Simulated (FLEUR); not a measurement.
# Collinear magnetic orders of HoClO with FLEUR, part 2 of 3

A self-consistent run ends on one state, which hangs on the start. Several orders of HoClO are started in FLEUR and their energies compared.

FLEUR MaX-R8.1; PBE with U = 6 eV on Ho f; all-electron FLAPW, Dirac cores, scalar-relativistic bands.

So far. Step 2 (Start 1: ferro ++): After 24 cycles the largest moment stands at 4.00 μB.

## Step 3: Start 2: antiferro +-

Another pattern of signs weighs the neighbour shells otherwise.

inp.xml reads:

```
<?xml version="1.0" encoding="UTF-8" standalone="no"?>
<fleurInput fleurInputVersion="0.39">
   <comment>
      HoClO
   </comment>
   <calculationSetup>
      <cutoffs Kmax="4.03" Gmax="12.1" GmaxXC="12.1" numbands="0"/>
      <scfLoop itmax="130" minDistance="0.0001" maxIterBroyd="15" imix="Anderson" alpha="0.05" precondParam="0.0" spinf="2.0" sdNocoIR="T"/>
      <coreElectrons ctail="T" frcor="F" kcrel="0" coretail_lmax="0"/>
      <xcFunctional name="pbe" relativisticCorrections="F"/>
      <magnetism jspins="2"/>
      <soc l_soc="F" theta="0.0" phi="0.0" spav="F"/>
      <expertModes spex="0" secvar="F"/>
      <geometryOptimization l_f="F" forcealpha="1.0" forcemix="BFGS" epsdisp="0.00001" epsforce="0.00001"/>
      <ldaU l_linMix="F" mixParam="0.05" spinf="1.0"/>
   </calculationSetup>
   <cell>
      <bzIntegration valenceElectrons="68.0" mode="hist" fermiSmearingEnergy="0.00293995">
         <kPointListSelection listName="default-1"/>
         <xi:include xmlns:xi="http://www.w3.org/2001/XInclude" href="kpts.xml"> </xi:include>
      </bzIntegration>
      <xi:include xmlns:xi="http://www.w3.org/2001/XInclude" href="sym.xml"> </xi:include>
      <bulkLattice scale="1.0">
         <bravaisMatrix>
            <row-1>    7.3567038030677994     0.0000000000000000     0.0000000000000000</row-1>
            <row-2>    0.0000000000000000     7.3567038030677994     0.0000000000000000</row-2>
            <row-3>    0.0000000000000000     0.0000000000000000    12.4759718746092005</row-3>
         </bravaisMatrix>
      </bulkLattice>
   </cell>
   <atomSpecies>
      <species name="Holmium (H4.001" element="Ho" atomicNumber="67">
         <mtSphere radius="2.64" gridPoints="873" logIncrement="0.015"/>
         <atomicCutoffs lmax="10" lnonsphr="8"/>
         <electronConfig flipSpins="F">
            <coreConfig>(1s1/2) (2s1/2) (2p1/2) (2p3/2) (3s1/2) (3p1/2) (3p3/2) (4s1/2) (3d3/2) (3d5/2) (4p1/2) (4p3/2) (4d3/2) (4d5/2)</coreConfig>
            <valenceConfig>(5s1/2) (5p1/2) (5p3/2) (6s1/2) (4f5/2) (4f7/2)</valenceConfig>
            <stateOccupation state="(4f5/2)" spinUp="3.0" spinDown="1.7142857142857"/>
            <stateOccupation state="(4f7/2)" spinUp="4.0" spinDown="2.2857142857143"/>
         </electronConfig>
         <energyParameters s="6" p="6" d="5" f="4"/>
         <ldaU l="3" U="6.0" J="0.0" l_amf="F"/>
         <lo type="SCLO" l="0" n="5" eDeriv="0"/>
         <lo type="SCLO" l="1" n="5" eDeriv="0"/>
      </species>
      <species name="Holmium (H-4.001" element="Ho" atomicNumber="67">
         <mtSphere radius="2.64" gridPoints="873" logIncrement="0.015"/>
         <atomicCutoffs lmax="10" lnonsphr="8"/>
         <electronConfig flipSpins="F">
            <coreConfig>(1s1/2) (2s1/2) (2p1/2) (2p3/2) (3s1/2) (3p1/2) (3p3/2) (4s1/2) (3d3/2) (3d5/2) (4p1/2) (4p3/2) (4d3/2) (4d5/2)</coreConfig>
            <valenceConfig>(5s1/2) (5p1/2) (5p3/2) (6s1/2) (4f5/2) (4f7/2)</valenceConfig>
            <stateOccupation state="(4f5/2)" spinUp="1.7142857142857" spinDown="3.0"/>
            <stateOccupation state="(4f7/2)" spinUp="2.2857142857143" spinDown="4.0"/>
         </electronConfig>
         <energyParameters s="6" p="6" d="5" f="4"/>
         <ldaU l="3" U="6.0" J="0.0" l_amf="F"/>
         <lo type="SCLO" l="0" n="5" eDeriv="0"/>
         <lo type="SCLO" l="1" n="5" eDeriv="0"/>
      </species>
      <species name="Chlorine (Cl)" element="Cl" atomicNumber="17">
         <mtSphere radius="2.8" gridPoints="925" logIncrement="0.013"/>
         <atomicCutoffs lmax="10" lnonsphr="8"/>
         <electronConfig flipSpins="F">
            <coreConfig>(1s1/2) (2s1/2) (2p1/2) (2p3/2)</coreConfig>
            <valenceConfig>(3s1/2) (3p1/2) (3p3/2)</valenceConfig>
            <stateOccupation state="(3p1/2)" spinUp="0.833333" spinDown="0.833333"/>
            <stateOccupation state="(3p3/2)" spinUp="1.666667" spinDown="1.666667"/>
         </electronConfig>
         <energyParameters s="3" p="3" d="3" f="4"/>
      </species>
      <species name="Oxygen (O)" element="O" atomicNumber="8">
         <mtSphere radius="1.49" gridPoints="493" logIncrement="0.021"/>
         <atomicCutoffs lmax="6" lnonsphr="4"/>
         <electronConfig flipSpins="F">
            <coreConfig>(1s1/2)</coreConfig>
            <valenceConfig>(2s1/2) (2p1/2) (2p3/2)</valenceConfig>
            <stateOccupation state="(2p1/2)" spinUp="0.666667" spinDown="0.666667"/>
            <stateOccupation state="(2p3/2)" spinUp="1.333333" spinDown="1.333333"/>
         </electronConfig>
         <energyParameters s="2" p="2" d="3" f="4"/>
      </species>
   </atomSpecies>
   <atomGroups>
      <atomGroup species="Holmium (H4.001">
         <relPos label="                   1">.0000000000 1.000/2.000 .1700000000</relPos>
         <force calculate="T" relaxXYZ="TTT"/>
      </atomGroup>
      <atomGroup species="Holmium (H-4.001">
         <relPos label="                   2">1.000/2.000 .0000000000 -.1700000000</relPos>
         <force calculate="T" relaxXYZ="TTT"/>
      </atomGroup>
      <atomGroup species="Chlorine (Cl)">
         <relPos label="                   3">.0000000000 1.000/2.000 -.3700000000</relPos>
         <force calculate="T" relaxXYZ="TTT"/>
      </atomGroup>
      <atomGroup species="Chlorine (Cl)">
         <relPos label="                   4">1.000/2.000 .0000000000 .3700000000</relPos>
         <force calculate="T" relaxXYZ="TTT"/>
      </atomGroup>
      <atomGroup species="Oxygen (O)">
         <relPos label="                   5">.0000000000 .0000000000 .0000000000</relPos>
         <relPos label="                   6">1.000/2.000 1.000/2.000 .0000000000</relPos>
         <force calculate="T" relaxXYZ="TTT"/>
      </atomGroup>
   </atomGroups>
   <output dos="F" band="F" slice="F">
      <bandDOS minEnergy="-.5*Htr" maxEnergy="0.5*Htr" sigma="0.015" storeEVData="T"/>
      <plotting iplot="0" polar="F">
         <plot TwoD="T" vec1="  1.0  0.0  0.0" vec2="  0.0  1.0  0.0" vec3="  0.0  0.0  1.0" zero="  0.0  0.0  0.0" file="plot"/>
      </plotting>
      <moessbauerParams electricFieldGradient="F" isomerShift="F" coreHyperfine="F" valenceHyperfine="F"/>
   </output>
</fleurInput>
```

crystal.txt reads:

```
HoClO
&input film=F cartesian=F /
3.89300000000  0.00000000000  0.00000000000
0.00000000000  3.89300000000  0.00000000000
0.00000000000  0.00000000000  6.60200000000
1.8897261246
1.0 1.0 1.0

6
67 0.00000000000  0.50000000000  0.17000000000 : 4.001
67 0.50000000000  0.00000000000  0.83000000000 : -4.001
17 0.00000000000  0.50000000000  0.63000000000
17 0.50000000000  0.00000000000  0.37000000000
8 0.00000000000  0.00000000000  0.00000000000
8 0.50000000000  0.50000000000  0.00000000000

&kpt div1=6 div2=6 div3=6 gamma=T /
```

Command:

```bash
> OMP_NUM_THREADS=1 inpgen -f crystal.txt > inpgen.log  # inp.xml is then edited as shown
> OMP_NUM_THREADS=1 mpirun -n 4 fleur_MPI > fleur.log
```

Log:

```text
[banner, memory and clock lines left out]
Welcome to FLEUR        (www.flapw.de)
      MaX-Release 8.1          (www.max-centre.eu)

 ========== k-point set info ==========
 Selected k-point list: default-1
 k-point list type: mesh
 6 x 6 x 6
 Number of k points: 40

 ------------Calculation Setup---------------------------
 Number of PE/node        :            4
 Number of OMP-threads    :            1
 k-points in parallel     :            4
 pe's per k-point         :            1
 No of k-point loops      :           10
 Eigenvalue solver        :       lapack
 Number of basis functions:          796
 Approximate size of matrices (H+S) per k-point:         0.019 GB
 Iteration:     1   Distance:      53.04000021 me/bohr^3
 Iteration:     2   Distance:      47.88367095 me/bohr^3
 Iteration:     3   Distance:      36.72695911 me/bohr^3
 Iteration:     4   Distance:      24.84504876 me/bohr^3
 Iteration:     5   Distance:       8.45855358 me/bohr^3
 Iteration:     6   Distance:       4.04745925 me/bohr^3
 Iteration:     7   Distance:       2.84832843 me/bohr^3
 Iteration:     8   Distance:       0.91721943 me/bohr^3
 Iteration:     9   Distance:       0.34021183 me/bohr^3
 Iteration:    10   Distance:       0.26157258 me/bohr^3
 Iteration:    11   Distance:       0.17819084 me/bohr^3
 Iteration:    12   Distance:       0.05273444 me/bohr^3
 Iteration:    13   Distance:       0.03655377 me/bohr^3
 Iteration:    14   Distance:       0.02864470 me/bohr^3
 Iteration:    15   Distance:       0.01073095 me/bohr^3
 Iteration:    16   Distance:       0.00963334 me/bohr^3
 Iteration:    17   Distance:       0.00563705 me/bohr^3
 Iteration:    18   Distance:       0.00175061 me/bohr^3
 Iteration:    19   Distance:       0.00061222 me/bohr^3
 Iteration:    20   Distance:       0.00043713 me/bohr^3
 Iteration:    21   Distance:       0.00037413 me/bohr^3
 Iteration:    22   Distance:       0.00022701 me/bohr^3
 Iteration:    23   Distance:       0.00014963 me/bohr^3
 Iteration:    24   Distance:       0.00007655 me/bohr^3

 ********************************************************************
 Run finished successfully
 Stop message:
   all done
 ********************************************************************

--- out.xml (last complete iteration) ---
<iteration numberForCurrentRun="   24" overallNumber="   24">
         [... left out ...]
         <bandgap value="3.8378419940" units="eV"/>
         <sumValenceSingleParticleEnergies value="-7.8254677067" units="Htr"/>
         <FermiEnergy value="0.2634757044" units="Htr"/>
         <valenceDensity>
            <mtCharges spin="1">
               <mtCharge atomType="1" total="11.4500863" s="1.0676024" p="2.9924577" d="0.3583413" f="7.0124390"/>
               <mtCharge atomType="2" total="7.4545067" s="1.0638746" p="2.9810486" d="0.3343129" f="3.0559008"/>
               <mtCharge atomType="3" total="3.4929067" s="0.9606601" p="2.4959684" d="0.0276119" f="0.0060976"/>
               <mtCharge atomType="4" total="3.4928147" s="0.9607548" p="2.4954720" d="0.0278524" f="0.0061219"/>
               <mtCharge atomType="5" total="2.4299503" s="0.7420405" p="1.6847830" d="0.0026421" f="0.0004038"/>
            </mtCharges>
            <mtCharges spin="2">
               <mtCharge atomType="1" total="7.4545067" s="1.0638746" p="2.9810486" d="0.3343129" f="3.0559008"/>
               <mtCharge atomType="2" total="11.4500863" s="1.0676024" p="2.9924577" d="0.3583413" f="7.0124390"/>
               <mtCharge atomType="3" total="3.4928147" s="0.9607548" p="2.4954720" d="0.0278524" f="0.0061219"/>
               <mtCharge atomType="4" total="3.4929067" s="0.9606601" p="2.4959684" d="0.0276119" f="0.0060976"/>
               <mtCharge atomType="5" total="2.4299503" s="0.7420405" p="1.6847830" d="0.0026421" f="0.0004038"/>
            </mtCharges>
            <spinDependentCharge spin="1" total="34.0000000" interstitial="3.2497849" mtSpheres="30.7502151"/>
            <spinDependentCharge spin="2" total="34.0000000" interstitial="3.2497849" mtSpheres="30.7502151"/>
            <totalCharge value="68.0000000000"/>
         </valenceDensity>
         [... left out ...]
         <magneticMomentsInMTSpheres units="muBohr">
            <globalMagMoment atomType="1" vec="0.00000   0.00000   3.99558"/>
            <localMagMoment atomType="1" vec="0.00000   0.00000   3.99558"/>
            <globalMagMoment atomType="2" vec="0.00000   0.00000  -3.99558"/>
            <localMagMoment atomType="2" vec="0.00000   0.00000  -3.99558"/>
            <globalMagMoment atomType="3" vec="0.00000   0.00000   0.00009"/>
            <localMagMoment atomType="3" vec="0.00000   0.00000   0.00009"/>
            <globalMagMoment atomType="4" vec="0.00000   0.00000  -0.00009"/>
            <localMagMoment atomType="4" vec="0.00000   0.00000  -0.00009"/>
            <globalMagMoment atomType="5" vec="0.00000   0.00000   0.00000"/>
            <localMagMoment atomType="5" vec="0.00000   0.00000   0.00000"/>
         </magneticMomentsInMTSpheres>
         [... left out ...]
         <totalEnergy value="   -26331.1000788612" units="Htr">
            <sumOfEigenvalues value="   -16088.5486484519">
               <coreElectrons value="-16080.7231807453"/>
               <valenceElectrons value="-7.8254677067"/>
            </sumOfEigenvalues>
            <densityCoulombPotentialIntegral value="-44152.8939318244"/>
            <densityEffectivePotentialIntegral value="-44958.9474047667"/>
            <chargeDenXCDenIntegral value="-617.3912498572"/>
            <FockExchangeEnergyValence value="0.0000000000"/>
            <FockExchangeEnergyCore value="0.0000000000"/>
         [... left out ...]
            <dftUCorrection value="-2.2118196712"/>
            <tkbTimesEntropy value="0.0000000000"/>
            <freeEnergy value="-26331.1000788612"/>
            <extrapolationTo0K value="-26331.1000788612"/>
         </totalEnergy>
         [... left out ...]
         <ldaUDensityMatrixConvergence>
            <distance spin="1" distance="0.000008"/>
            <distance spin="2" distance="0.000008"/>
         </ldaUDensityMatrixConvergence>
         <densityConvergence units="me/bohr^3">
            <chargeDensity spin="1" distance="0.0000432216"/>
            <chargeDensity spin="2" distance="0.0000432217"/>
            <overallChargeDensity distance="0.0000765514"/>
            <spinDensity distance="0.0000401538"/>
         </densityConvergence>
      </iteration>
```

Wall time 3.1 min (4 MPI ranks of Intel Xeon 6975P-C (Granite Rapids), shared host); peak memory 0.56 GiB; 12 min of CPU time.

Spin moment in the muffin-tin sphere by atom:

```csv
atom,spin moment in the muffin-tin sphere (μB)
Ho1,4.00
Ho2,-4.00
Cl3,0.00
Cl4,0.00
O5,0.00
O6,0.00
```

Read from the output:

```yaml
free_energy: -716505.7345 eV
program_s_band_gap_on_this_mesh_in_a_metal_only_a_level_spacing: 3.838 eV
magnetization: 0 μB
final_state: antiferromagnetic
```

It lies 0.293 meV a seeded atom under the first start, and its largest moment is 4.00 μB against 4.00 μB.

[end of part 2 of 3]

[Logs and program files are shortened in this print: banners, set-up blocks, solver, clock and traceback lines can be left out without a mark of their own.]

[Logs are printed without paths, hosts, clocks, repeated set-up lines and the standing remarks that a program may print on its own settings, such as how far it seeks lower states.]

[Hosts, paths, dates, database ids (printed as entryN), source tags and the programs' standing remarks are cut or masked in the printed files.]

[Where a cell is said to come from a database of computed structures, the database is the Materials Project.]
